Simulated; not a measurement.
# ZrO2 (P4_2/nmc): band gap by G0W0 on PBE, part 2 of 2

How far does one-shot GW move the PBE gap of ZrO2 (P4_2/nmc)?

PBE, then G0W0 on it, plane waves, PAW. Known limits of the many-body steps: finite bands, screening cutoff and k mesh; no spin-orbit coupling in G0W0.

So far. Step 2 (The PBE band structure): Over mesh and path the gap is 4.019 eV, from k = (0.200, 0.200, 0.000) to k = Γ. The least direct gap found is 4.135 eV, at k = Γ. On the 6×6×4 mesh alone the same run gives 4.034 eV, so that mesh misses an edge of PBE: 4.034 − 4.019 = +0.015 eV.

In doubt: masses and optical values from hybrid runs of this build are listed as unsure (in some of the runs), which bears on the screening that GW takes from such a start.

## 3. G0W0 on the 6×6×4 mesh

G0W0 replaces the xc potential by a self-energy built once from the orbitals of the start. Levels are corrected in the window of bands that the input names, at points of the mesh.

This step: G0W0 on PBE, plane waves, PAW.

input.yaml

```yaml
crystal:
  lattice:
    - [3.5961, 0.0, 0.0]
    - [0.0, 3.5961, 0.0]
    - [0.0, 0.0, 5.177]
  atoms:
    - { symbol: Zr, position: [0.0, 0.0, 0.0] }
    - { symbol: Zr, position: [0.5, 0.5, 0.5] }
    - { symbol: O, position: [0.0, 0.5, 0.203] }
    - { symbol: O, position: [0.0, 0.5, 0.703] }
    - { symbol: O, position: [0.5, 0.0, 0.297] }
    - { symbol: O, position: [0.5, 0.0, 0.797] }
kpoints:
  mp_grid: { grid: [6, 6, 4] }
hamiltonian:
  xc: pbe
  pseudopotentials: { kind: paw, source: dft }
scf:
  occupations: { method: fixed }
gw:
  n_empty_bands: 1126
  ecut_chi: 380
  qp_bands: [v2, c2]
  qp_kpoints: band_edges
  screening: { model: contour_deformation }
```

Run with:

```bash
dft run input.yaml --threads 4 --pin off --max-ram 138240MiB --backend cuda --events-out ev --progress --plain --runs-dir out --devices 1 --max-vram 26GiB
```

Numbers of over 12 decimals in the logs are rounded to 6 here.

Output:

```text
GPUs: using 1 of 1 available (devices: 1).
[...]
GPU FFT provider: cuFFT
GPU libraries: cuBLAS 13.8.2, cuFFT 12.4.0, cuSOLVER 12.3.4
Crystal: 6 atoms, lattice volume = 66.949 Å³
Basis set: ecut = 930 eV, 4265 PW (Γ)
Bands: 30, of which v1, the nominal top of the filled ones, is band 24 counted from 1 (23 counted from 0)
Symmetry: 16 space group operations
[...]
k-points: 30 of 144
[...]
GPU buffer pool allocated for 96000 grid points (all kernels)
[...]
SCF iter   1: F=—  HF=-10649.488817 eV  |F-HF|=—  |Δ(HF+E_count)|=         —  Δρ=6.13e-2  dr2=2.34e0  ethr=3.10e-3  ⟨swp⟩=4.2  Hψ=3456  notcnv=0  defer=82
[...]
SCF iter   8: F=-10649.101812 eV  HF=-10649.101812 eV  |F-HF|=2.15e-8  |Δ(HF+E_count)|=   8.26e-7  Δρ=4.72e-6  dr2=8.39e-9  ethr=2.08e-10  ⟨swp⟩=9.0  Hψ=3446  notcnv=0
SCF 1 converged in 8 iterations: F = -10649.101812 eV  dr2 = 8.39e-9
[...]
NSCF: frozen V_eff on 30 k-points, pencils in batches of 32, up to order 120
the band table was solved once the SCF had ended and its energy, with any forces and stress, was formed, with the checks that follow a solve (3646 applications of the Hamiltonian). They found nothing against the state; the energy, forces and stress were not computed again (output.eigenvalues in the input reference)
[...]
NSCF: frozen V_eff on 30 k-points
G₀W₀ screening: q 1/30
[... further progress lines ...]
SCF converged after 8 iterations
Free energy (F): -10649.101812 eV
[...]
Internal energy: -10649.101812 eV  (E = F + TS)
E sigma→0 (E₀):  -10649.101812 eV
Fermi energy:    11.213042 eV
[...]
--- Band table (eV; the first three rows and the last of 30) ---
  k-point 0: bands = [... 20 lower, 10.6840, 11.1094, 11.1094, 11.1114, 15.2399, 15.7640, 16.3501, 16.5007, ... 2 higher]
  k-point 1: bands = [... 20 lower, 10.4123, 10.4123, 11.1534, 11.1534, 15.3979, 15.9930, 16.2830, 16.4211, ... 2 higher]
  k-point 2: bands = [... 20 lower, 10.7283, 10.7283, 11.1967, 11.1967, 15.8114, 15.8114, 16.3824, 16.3824, ... 2 higher]
  k-point 29: bands = [... 20 lower, 9.8420, 9.8420, 11.1903, 11.1903, 16.4009, 16.4009, 16.8064, 16.8064, ... 2 higher]
--- G₀W₀: contour deformation, 7 samples at zero and on the imaginary axis and 1 off it, 144 q-points, 1126 empty bands' worth ---
  eigenvalues of the whole cell's RPA ε∞ on this k-mesh (on a slab, of 1 + 4πα/V) = 4.9220, 5.4815, 5.4815; static W/v taken at q = 0 is 0.189195
  bands read: the sum over 1150 bands ends inside a degenerate multiplet in 2 slots, whose members it reads at an even weight; the widest, k=29: bands 1149 to 1152 (counted from 1) at 2/4 each
  gw.qp_kpoints: band_edges: 25 of 30 stored k-points solved, in 1 pass; an edge of the gap read off the rows below is read off those points alone
    valence top: of the k-points left out ik 19 came nearest to being solved in a further pass, in band 23 (counted from 1, as in the quasiparticle table): it holds the edge there only if its correction is more favourable than any solved in that band by at least 0.527 eV; those differ by 0.055 eV
    conduction bottom: of the k-points left out ik 11 came nearest to being solved in a further pass, in band 26 (counted from 1, as in the quasiparticle table): it holds the edge there only if its correction is more favourable than any solved in that band by at least 0.437 eV; those differ by 0.177 eV
    ik  band        ε_KS         Σx   Σc(E_QP)       V_xc       Z   E_QP_lin       E_QP  E_QP is
     0    23     11.1094   -25.7288     3.9696   -20.7107  0.7508    10.0471    10.0611  root
     0    24     11.1114   -26.3263     4.0595   -21.2121  0.7520    10.0427    10.0568  root
     0    25     15.2399   -10.5880    -5.6772   -16.9397  0.8023    15.9192    15.9145  root
     0    26     15.7640   -11.0324    -5.3365   -16.9346  0.7944    16.3330    16.3297  root
     1    23     11.1534   -25.8118     3.9695   -20.7993  0.7506    10.0965    10.1104  root
     1    24     11.1534   -25.8118     3.9695   -20.7993  0.7506    10.0965    10.1104  root
     1    25     15.3979   -10.6125    -5.7676   -17.0705  0.8001    16.0933    16.0882  root
     1    26     15.9930   -11.3517    -5.4459   -17.3966  0.7904    16.5959    16.5920  root
     2    23     11.1967   -25.8896     3.9698   -20.8833  0.7503    10.1466    10.1602  root
     2    24     11.1967   -25.8896     3.9698   -20.8833  0.7503    10.1466    10.1602  root
     2    25     15.8114   -10.7085    -6.0077   -17.4467  0.7940    16.5482    16.5419  root
     2    26     15.8114   -10.7085    -6.0077   -17.4467  0.7940    16.5482    16.5419  root
     3    23     11.0411   -25.7504     3.9167   -20.7875  0.7531     9.9811     9.9948  root
     3    24     11.1675   -26.3772     4.0524   -21.2726  0.7522    10.1014    10.1153  root
     3    25     15.6782   -11.6091    -5.5534   -17.8319  0.7933    16.3524    16.3476  root
     3    26     15.9148   -11.3777    -5.3845   -17.3514  0.7916    16.5077    16.5040  root
     4    23     10.7116   -25.0548     3.8694   -20.1410  0.7510     9.6527     9.6672  root
     4    24     10.9741   -25.7118     3.9877   -20.6769  0.7506     9.9128     9.9271  root
     4    25     15.7137   -11.3222    -5.6841   -17.6936  0.7938    16.4061    16.4010  root
     4    26     16.0427   -11.5629    -5.4598   -17.6366  0.7897    16.6608    16.6566  root
     5    23     10.8097   -25.3496     3.9266   -20.3782  0.7502     9.7504     9.7649  root
     5    24     10.9752   -25.6620     3.9896   -20.6253  0.7500     9.9139     9.9282  root
     5    25     15.7779   -10.7208    -5.9393   -17.3802  0.7953    16.5040    16.4980  root
     5    26     16.0851   -11.3212    -5.9560   -18.0107  0.7880    16.8251    16.8186  root
     6    23     10.9898   -25.8628     3.9434   -20.8820  0.7524     9.9387     9.9524  root
     6    24     11.2083   -26.3817     4.0353   -21.2976  0.7525    10.1458    10.1595  root
     6    25     15.8358   -11.3314    -5.4837   -17.4434  0.7948    16.4681    16.4640  root
     6    26     15.8737   -11.2614    -5.6985   -17.6434  0.7941    16.5624    16.5572  root
     7    23     10.4581   -25.5643     4.1204   -20.3557  0.7492     9.3533     9.3700  root
     7    24     10.8429   -25.8335     4.0359   -20.7426  0.7508     9.7733     9.7880  root
     7    25     15.8100   -11.2345    -5.5683   -17.4489  0.7952    16.4606    16.4561  root
     7    26     16.0780   -11.5589    -5.7675   -18.0303  0.7892    16.7875    16.7818  root
     9    23     11.1135   -26.2030     4.0105   -21.1464  0.7523    10.0536    10.0675  root
     9    24     11.1135   -26.2030     4.0105   -21.1464  0.7523    10.0536    10.0675  root
     9    25     15.6632   -10.8581    -5.6303   -17.1441  0.7988    16.3235    16.3190  root
     9    26     15.6632   -10.8581    -5.6303   -17.1441  0.7988    16.3235    16.3190  root
    10    23     10.7499   -26.0209     4.1301   -20.8173  0.7498     9.6609     9.6765  root
    10    24     10.7499   -26.0209     4.1301   -20.8173  0.7498     9.6609     9.6765  root
    10    25     15.7306   -10.8156    -5.7255   -17.2147  0.7975    16.4093    16.4043  root
    10    26     15.7306   -10.8156    -5.7255   -17.2147  0.7975    16.4093    16.4043  root
[...]
27    23     10.9296   -25.8395     3.8277   -20.9579  0.7571     9.8624     9.8757  root
    27    24     10.9296   -25.8395     3.8277   -20.9579  0.7571     9.8624     9.8757  root
    27    25     16.3528   -11.8075    -5.7779   -18.2746  0.7822    17.0478    17.0420  root
    27    26     16.3528   -11.8075    -5.7779   -18.2746  0.7822    17.0478    17.0420  root
    28    23     11.0974   -26.0829     3.8758   -21.1666  0.7555    10.0439    10.0569  root
    28    24     11.0974   -26.0829     3.8758   -21.1666  0.7555    10.0439    10.0569  root
    28    25     16.3769   -11.5668    -5.9802   -18.2679  0.7820    17.1046    17.0979  root
    28    26     16.3769   -11.5668    -5.9802   -18.2679  0.7820    17.1046    17.0979  root
    29    23     11.1903   -26.1806     3.8890   -21.2588  0.7549    10.1448    10.1575  root
    29    24     11.1903   -26.1806     3.8890   -21.2588  0.7549    10.1448    10.1575  root
    29    25     16.4009   -11.4214    -6.1155   -18.2799  0.7818    17.1512    17.1439  root
    29    26     16.4009   -11.4214    -6.1155   -18.2799  0.7818    17.1512    17.1439  root
```

The job ended after 6.4 min (1 × NVIDIA H100 80GB HBM3 (shared by 3 runs) with 4 threads of AMD EPYC 7R13 (Zen 3), shared host; peak memory 9.2 GiB).

Numbers from this step:

| Quantity | Value |
| --- | --- |
| bands summed | 1150 |
| RPA ε∞ on this mesh (eigenvalues) | 4.922, 5.482, 5.482 |
| plane waves in the screening matrix | 1109 |
| q-points in the mesh | 144 |
| G0W0 gap over the corrected points | 5.752 eV |
| k of the valence top | 0.1667, 0.1667, 0 |
| k of the conduction bottom | 0, 0, 0 |
| starting gap on the mesh | 4.027 eV |
| Z at the valence top | 0.7523 |
| Z at the conduction bottom | 0.8023 |
| least direct G0W0 gap over the corrected points | 5.853 eV |

Over 25 of 30 irreducible mesh points the G0W0 gap is 5.752 eV, from k = (0.167, 0.167, 0.000) to k = Γ. The PBE gap of this run on the mesh is 4.027 eV. The two states that bound the G0W0 gap lie that far apart at the start, so the correction of the gap is 5.752 − 4.027 = +1.725 eV. The start of this run differs from the step before in files (soft_1 PAW and hard PAW) and plane-wave cutoff (420 eV and 930 eV).

Labels follow the order of the start: v1 is the top filled band, c1 the lowest empty one; levels that stay degenerate share a row, the window can cut a multiplet, doubted levels are not marked in this list, bands outside the window were not corrected, and the list may be a part of the corrected levels. Levels before and after the correction, in eV, zero at the valence-band top of each column:

```csv
,conduction bottom,valence top
Kohn-Sham,4.03,0.00
G0W0,5.75,0.00
```

```csv
,level,occupation,energy (eV)
Kohn-Sham,Γ v2,2,-0.104
Kohn-Sham,Γ v1,2,-0.102
Kohn-Sham,Γ c1,0,4.027
Kohn-Sham,Γ c2,0,4.551
Kohn-Sham,(0.167 0.167 0) v2,2,-0.121
Kohn-Sham,(0.167 0.167 0) v1,2,0.000
Kohn-Sham,(0.167 0.167 0) c1,0,4.660
Kohn-Sham,(0.167 0.167 0) c2,0,4.900
G0W0,Γ v2,2,-0.102
G0W0,Γ v1,2,-0.106
G0W0,Γ c1,0,5.752
G0W0,Γ c2,0,6.167
G0W0,(0.167 0.167 0) v2,2,-0.123
G0W0,(0.167 0.167 0) v1,2,0.000
G0W0,(0.167 0.167 0) c1,0,6.399
G0W0,(0.167 0.167 0) c2,0,6.567
```

The parts of the quasiparticle energy for the two states that bound the G0W0 gap, in eV on the run's own scale (QP = start + Σx + Σc − Vxc, with Σc at the quasiparticle energy):

```csv
edge,k,band,start,Σx,Σc,Vxc,Z,QP
valence top,"(0.167, 0.167, 0.000)",24,11.213,−26.439,4.052,−21.336,0.752,10.163
conduction bottom,Γ,25,15.240,−10.588,−5.677,−16.940,0.802,15.915
```

## 4. Spin-orbit coupling

This run has two-component orbitals with spin-orbit coupling.

This step: DFT, PBE with spin-orbit coupling, plane waves, PAW; PAW set soft_1.

input.yaml

```yaml
crystal:
  lattice:
    - [3.5961, 0.0, 0.0]
    - [0.0, 3.5961, 0.0]
    - [0.0, 0.0, 5.177]
  atoms:
    - { symbol: Zr, position: [0.0, 0.0, 0.0] }
    - { symbol: Zr, position: [0.5, 0.5, 0.5] }
    - { symbol: O, position: [0.0, 0.5, 0.203] }
    - { symbol: O, position: [0.0, 0.5, 0.703] }
    - { symbol: O, position: [0.5, 0.0, 0.297] }
    - { symbol: O, position: [0.5, 0.0, 0.797] }
kpoints:
  mp_grid: { grid: [6, 6, 4] }
  band_path:
    path:
      - [0.0, 0.0, 0.0]
      - [0.0, 0.5, 0.0]
      - [0.5, 0.5, 0.0]
      - [0.0, 0.0, 0.5]
      - [0.0, 0.5, 0.5]
      - [0.5, 0.5, 0.5]
      - [0.2, 0.2, 0.0]
    npoints: 1
hamiltonian:
  xc: pbe
  pseudopotentials: { kind: paw_fr, paw: { folder: soft_1 } }
scf:
  occupations: { method: fixed }
  n_extra_bands: 12
magnetization:
  noncollinear: true
  spin_orbit: true
output:
  eigenvalues: true
  write_density: true
  write_potential: true
  elf: true
  volumetric_format: npy
```

Output:

```text
[...]
GPUs: using 1 of 1 available (devices: 1).
[...]
non-collinear run that drives no moment, with spin-orbit: no starting moment large enough to seed its density (crystal.atoms[].spin), no starting occupations that ask for one, no magnetisation constraint and no magnetic field, so the semilocal B_xc is pinned to zero
[...]
GPU FFT provider: cuFFT
GPU libraries: cuBLAS 13.8.2, cuFFT 12.4.0, cuSOLVER 12.3.4
Crystal: 6 atoms, lattice volume = 66.949 Å³
Basis set: ecut = 420 eV, 1297 PW (Γ)
Bands: 60, of which v1, the nominal top of the filled ones, is band 48 counted from 1 (47 counted from 0)
Symmetry: 16 space group operations + 16 with time reversal
[...]
k-points: 30 of 144
Projection manifold: j_resolved (fully-relativistic pseudo-atomic orbitals)
[...]
GPU buffer pool allocated for 22500 grid points (all kernels)
[...]
SCF iter   1: F=—  HF=-10649.780521 eV  |F-HF|=—  |Δ(HF+E_count)|=         —  Δρ=5.96e-2  dr2=2.22e0  dr2_m=0.00e0 (ungated)  ethr=3.10e-3  |M|=0.00e0 ∫|m|=0.00e0 μB  |m|>n=0.0e0 m-floor=0.0e0 τ_xc=0.0e0  β_m=0.30  ⟨swp⟩=4.1  Hψ=3855  notcnv=0  defer=146
[...]
spin=Noncollinear: Resta preconditioning applied to the charge; magnetization (m_x, m_y, m_z) channels mix plain (no charge-response kernel on spin).
SCF iter   2: F=—  HF=-10649.612288 eV  |F-HF|=—  |Δ(HF+E_count)|=   1.68e-1  Δρ=4.06e-2  dr2=9.24e-1  dr2_m=0.00e0 (ungated)  ethr=3.10e-3  |M|=0.00e0 ∫|m|=0.00e0 μB  |m|>n=0.0e0 m-floor=0.0e0 τ_xc=0.0e0  β_m=0.52  ⟨swp⟩=1.5  Hψ=1070  notcnv=0  defer=200
[...]
SCF iter   8: F=-10649.590702 eV  HF=-10649.590702 eV  |F-HF|=1.29e-8  |Δ(HF+E_count)|=   7.03e-7  Δρ=2.94e-6  dr2=3.31e-9  dr2_m=0.00e0 (ungated)  ethr=2.08e-10  |M|=0.00e0 ∫|m|=0.00e0 μB  |m|>n=0.0e0 m-floor=0.0e0 τ_xc=0.0e0  ⟨swp⟩=11.4  Hψ=3756  notcnv=0
SCF 1 converged in 8 iterations: F = -10649.590702 eV  dr2 = 3.31e-9
[...]
SCF converged after 8 iterations
Magnetization: |M| = 0.0000 μB,  M = (+0.0000, +0.0000, +0.0000) μB
Absolute magnetization: 0.0000 μB (∫|m|)
  site 0: m = (+0.0000, +0.0000, +0.0000) μB, |m| = 0.0000 μB  (R = 0.86 Å)
  site 1: m = (+0.0000, +0.0000, +0.0000) μB, |m| = 0.0000 μB  (R = 0.86 Å)
  site 2: m = (+0.0000, +0.0000, +0.0000) μB, |m| = 0.0000 μB  (R = 0.86 Å)
  site 3: m = (+0.0000, +0.0000, +0.0000) μB, |m| = 0.0000 μB  (R = 0.86 Å)
  site 4: m = (+0.0000, +0.0000, +0.0000) μB, |m| = 0.0000 μB  (R = 0.86 Å)
  site 5: m = (+0.0000, +0.0000, +0.0000) μB, |m| = 0.0000 μB  (R = 0.86 Å)
Free energy (F): -10649.590702 eV
[...]
Internal energy: -10649.590702 eV  (E = F + TS)
E sigma→0 (E₀):  -10649.590702 eV
Fermi energy:    11.256694 eV
[...]
--- Band table (eV; the first three rows and the last of 30) ---
  k-point 0: bands = [... 44 lower, 11.1601, 11.1601, 11.1693, 11.1693, 15.2894, 15.2894, 15.8105, 15.8105, ... 8 higher]
  k-point 1: bands = [... 44 lower, 11.1883, 11.1883, 11.2023, 11.2023, 15.4462, 15.4462, 16.0389, 16.0389, ... 8 higher]
  k-point 2: bands = [... 44 lower, 11.2387, 11.2387, 11.2387, 11.2387, 15.8561, 15.8561, 15.8561, 15.8561, ... 8 higher]
  k-point 29: bands = [... 44 lower, 11.2335, 11.2335, 11.2335, 11.2335, 16.4393, 16.4393, 16.4393, 16.4393, ... 8 higher]
```

The job ended after 11 s (1 × NVIDIA H100 80GB HBM3 (shared by 3 runs) with 4 threads; peak memory 0.96 GiB).

This step gave:

- gap: 4.018 eV
- valence top at: k = (0.200, 0.200, 0.000)
- conduction bottom at: Γ
- least direct gap: 4.120 eV

Over mesh and listed points the gap is 4.018 eV, from k = (0.200, 0.200, 0.000) to k = Γ. The least direct gap found is 4.120 eV, at k = Γ. On the 6×6×4 mesh alone the same run gives 4.033 eV, so that mesh misses an edge of PBE+SOC: 4.033 − 4.018 = +0.015 eV. PBE+SOC against PBE: 4.018 − 4.019 = −0.001 eV, with the same mesh, set of files (read in its fully relativistic form for the spin-orbit run) and cutoff, and both edges at the same k points. The spin-orbit run sees mesh and listed points alone, so its gap is an upper bound: the coupling can move an edge off these points, and the change over the zone, its sign included where it is small, is not known.

## 5. The runs together

Each gap is the least one over the points named; times are wall times on shared hosts, not benchmarks. A G0W0 time includes the run's own self-consistent start. Runs with listed points see these and the mesh alone, so an edge that moves elsewhere is missed. Rows marked * are further runs, not shown as steps, whose inputs differ from the G0W0 step on the same start in the columns given; solver thresholds can differ too.

```csv
level,mesh,"files, cutoff","bands summed, screening",points,gap (eV),valence top,conduction bottom,least direct gap (eV),time
PBE,6×6×4,"soft_1 PAW, 420 eV",-,mesh and path,4.019,"(0.200, 0.200, 0.000)",Γ,4.135,3.4 s
PBE+SOC,6×6×4,"soft_1 PAW, 420 eV",-,mesh and listed points,4.018,"(0.200, 0.200, 0.000)",Γ,4.120,11 s
G0W0@PBE*,6×6×4,"hard PAW, 930 eV","199, 110 eV",25 of 30 irreducible mesh points,5.457,"(-0.500, -0.500, -0.500)",Γ,5.570,40 s
G0W0@PBE*,6×6×4,"hard PAW, 930 eV","422, 190 eV",25 of 30 irreducible mesh points,5.592,"(0.167, 0.167, 0.000)",Γ,5.702,85 s
G0W0@PBE*,6×6×4,"hard PAW, 930 eV","698, 270 eV",25 of 30 irreducible mesh points,5.683,"(0.167, 0.167, 0.000)",Γ,5.791,2.5 min
G0W0@PBE,6×6×4,"hard PAW, 930 eV","1150, 380 eV",25 of 30 irreducible mesh points,5.752,"(0.167, 0.167, 0.000)",Γ,5.853,6.4 min
G0W0@PBE*,8×8×6,"hard PAW, 930 eV","199, 110 eV",49 of 60 irreducible mesh points,5.448,"(0.125, 0.250, 0.000)",Γ,5.569,3.2 min
```

## 6. What came out

```json
{
 "PBE gap over mesh and path": "4.019 eV, from k = (0.200, 0.200, 0.000) to k = Γ",
 "G0W0@PBE gap over 25 of 30 irreducible mesh points": "5.752 eV, from k = (0.167, 0.167, 0.000) to k = Γ",
 "PBE+SOC gap over mesh and listed points": "4.018 eV",
 "GW settings": "6×6×4 mesh, 1126 empty bands, screening to 380 eV, hard PAW files",
 "known limits": "finite bands, screening cutoff and k mesh; no spin-orbit coupling in G0W0"
}
```

Over 25 of 30 irreducible mesh points the G0W0 gap is 5.752 eV, from k = (0.167, 0.167, 0.000) to k = Γ. The PBE gap of this run on the mesh is 4.027 eV. The two states that bound the G0W0 gap lie that far apart at the start, so the correction of the gap is 5.752 − 4.027 = +1.725 eV. The valence state moves by 10.163 − 11.213 = −1.050 eV and the conduction state by 15.915 − 15.240 = +0.675 eV, on the run's own scale; how far single levels stand from their limit in bands is not shown. Over mesh and path, PBE puts the valence top at k = (0.200, 0.200, 0.000), where no G0W0 correction was computed. The G0W0 gap over the whole zone is therefore not known from this run; at its settings it can only be equal to or under the 5.752 eV found, and no correction is carried over from another point. For the start itself the gap is 4.019 eV over mesh and path and 4.027 eV on the mesh of the G0W0 run, in runs that differ in files (soft_1 PAW and hard PAW) and plane-wave cutoff (420 eV and 930 eV). From 199 bands and 110 eV to 1150 bands and 380 eV the gap moves by 5.752 − 5.457 = +0.295 eV (rung by rung 5.457, 5.592, 5.683, 5.752 eV); bands and screening cutoff rise together, so their parts are not told apart. The states that bound the gap change along the series, so no limit is drawn and it is not known. With the 8×8×6 mesh in place of the 6×6×4 mesh and all else as in the G0W0@PBE row with 199 bands, the gap differs by 5.448 − 5.457 = −0.009 eV, and that of the start by 4.019 − 4.027 = −0.008 eV; an edge lies at another k point, so this need not be the shift of one pair of states. G0W0 on other starts in this series, not shown as steps and not all at these settings: 6.202 eV on HSE06 (6×6×4, hard PAW, 422 bands, 190 eV) and 6.426 eV on PBE0 (6×6×4, hard PAW, 422 bands, 190 eV). PBE+SOC against PBE: 4.018 − 4.019 = −0.001 eV, with the same mesh, set of files (read in its fully relativistic form for the spin-orbit run) and cutoff, and both edges at the same k points. The spin-orbit run sees mesh and listed points alone, so its gap is an upper bound: the coupling can move an edge off these points, and the change over the zone, its sign included where it is small, is not known. What spin-orbit coupling does to the G0W0 levels was not computed, so no sum with the G0W0 gap is formed. The G0W0 runs are scalar-relativistic. G0W0 is shown with one set of atomic data (hard PAW), so the error from the files is not known here.

[Paths, hosts, dates, memory and timing lines, banners, echoed tables and standing remarks are left out of the program output.]

[Logs are printed without paths, hosts, clocks, repeated set-up lines and the standing remarks that a program may print on its own settings, such as how far it seeks lower states.]

[Runs of the session that timed out or met a known fault of the program may be left out.]

[Cells called generated may have been cut or substituted from an entry of the Crystallography Open Database or the Materials Project.]

[Hosts, paths, dates, database ids (printed as entryN), source tags and the programs' standing remarks are cut or masked in the printed files.]

[Where an RPA ε∞ is given, it is that of the G0W0 mesh and is not shown converged in it. Names of k-points follow the symmetry that the program found, which can be lower than the space group named. Band edges on a path are those of the sampled points; other points can move an edge, and change direct to indirect where valleys lie close.]

[Hybrid gaps are those of their k-mesh and are not shown converged in it.]
